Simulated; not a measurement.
Consider NaCoO2 (R-3m).

```cif
data_structure
_symmetry_space_group_name_H-M 'P 1'
_symmetry_Int_Tables_number 1
_cell_length_a 5.4088
_cell_length_b 5.4088
_cell_length_c 5.4088
_cell_angle_alpha 30.895
_cell_angle_beta 30.895
_cell_angle_gamma 30.895
_cell_volume 37.00
loop_
_atom_site_label
_atom_site_type_symbol
_atom_site_fract_x
_atom_site_fract_y
_atom_site_fract_z
_atom_site_occupancy
Na1 Na 0.00000 0.00000 0.00000 1
Co2 Co 0.50000 0.50000 0.50000 1
O3 O 0.23059 0.23059 0.23059 1
O4 O 0.76941 0.76941 0.76941 1
```

The cell and positions are those that the Materials Project relaxed with its own functionals (PBE, PBE+U or r2SCAN), kept fixed. The program's search for lower electronic states was switched off, so nothing shows that the state found is the lowest. PAW set soft_2, made with PBE.

A constrained-RPA run (non-magnetic LDA; Co t2g + anion p, bands v9 to v1, 6×6×6 mesh, medium accuracy) builds 9 functions on bands 7.4 eV wide, with 18.0 electrons in the window. The bare on-site interaction is 23.8 eV and the bare J 0.88 eV.

**Question.** Estimate U, U′ and J.

On the Co t2g shell, U = 3.39 eV (14 % of the bare value), U′ = 2.10 eV, J = 0.62 eV.

The parent state is non-magnetic and the interaction static (zero frequency); U depends on the window and the orbitals, so it belongs to this model alone. A window that holds the anion p bands defines a model with explicit ligands; its U belongs to that model and is not the U of DFT+U.

Measured cost: 20 min on 4 threads of Arm Neoverse V2, shared host (SCF and constrained RPA, LDA, NaCoO2, 4 atoms, k-mesh 10×10×10, cutoff 420 eV, screening k-mesh 6×6×6).

[Paths, hosts, dates, memory and timing lines, banners, echoed tables and standing remarks are left out of the program output.]

[Logs are printed without paths, hosts, clocks, repeated set-up lines and the standing remarks that a program may print on its own settings, such as how far it seeks lower states.]

[Runs of the session that timed out or met a known fault of the program may be left out.]

[Hosts, paths, dates, database ids (printed as entryN), source tags and the programs' standing remarks are cut or masked in the printed files.]
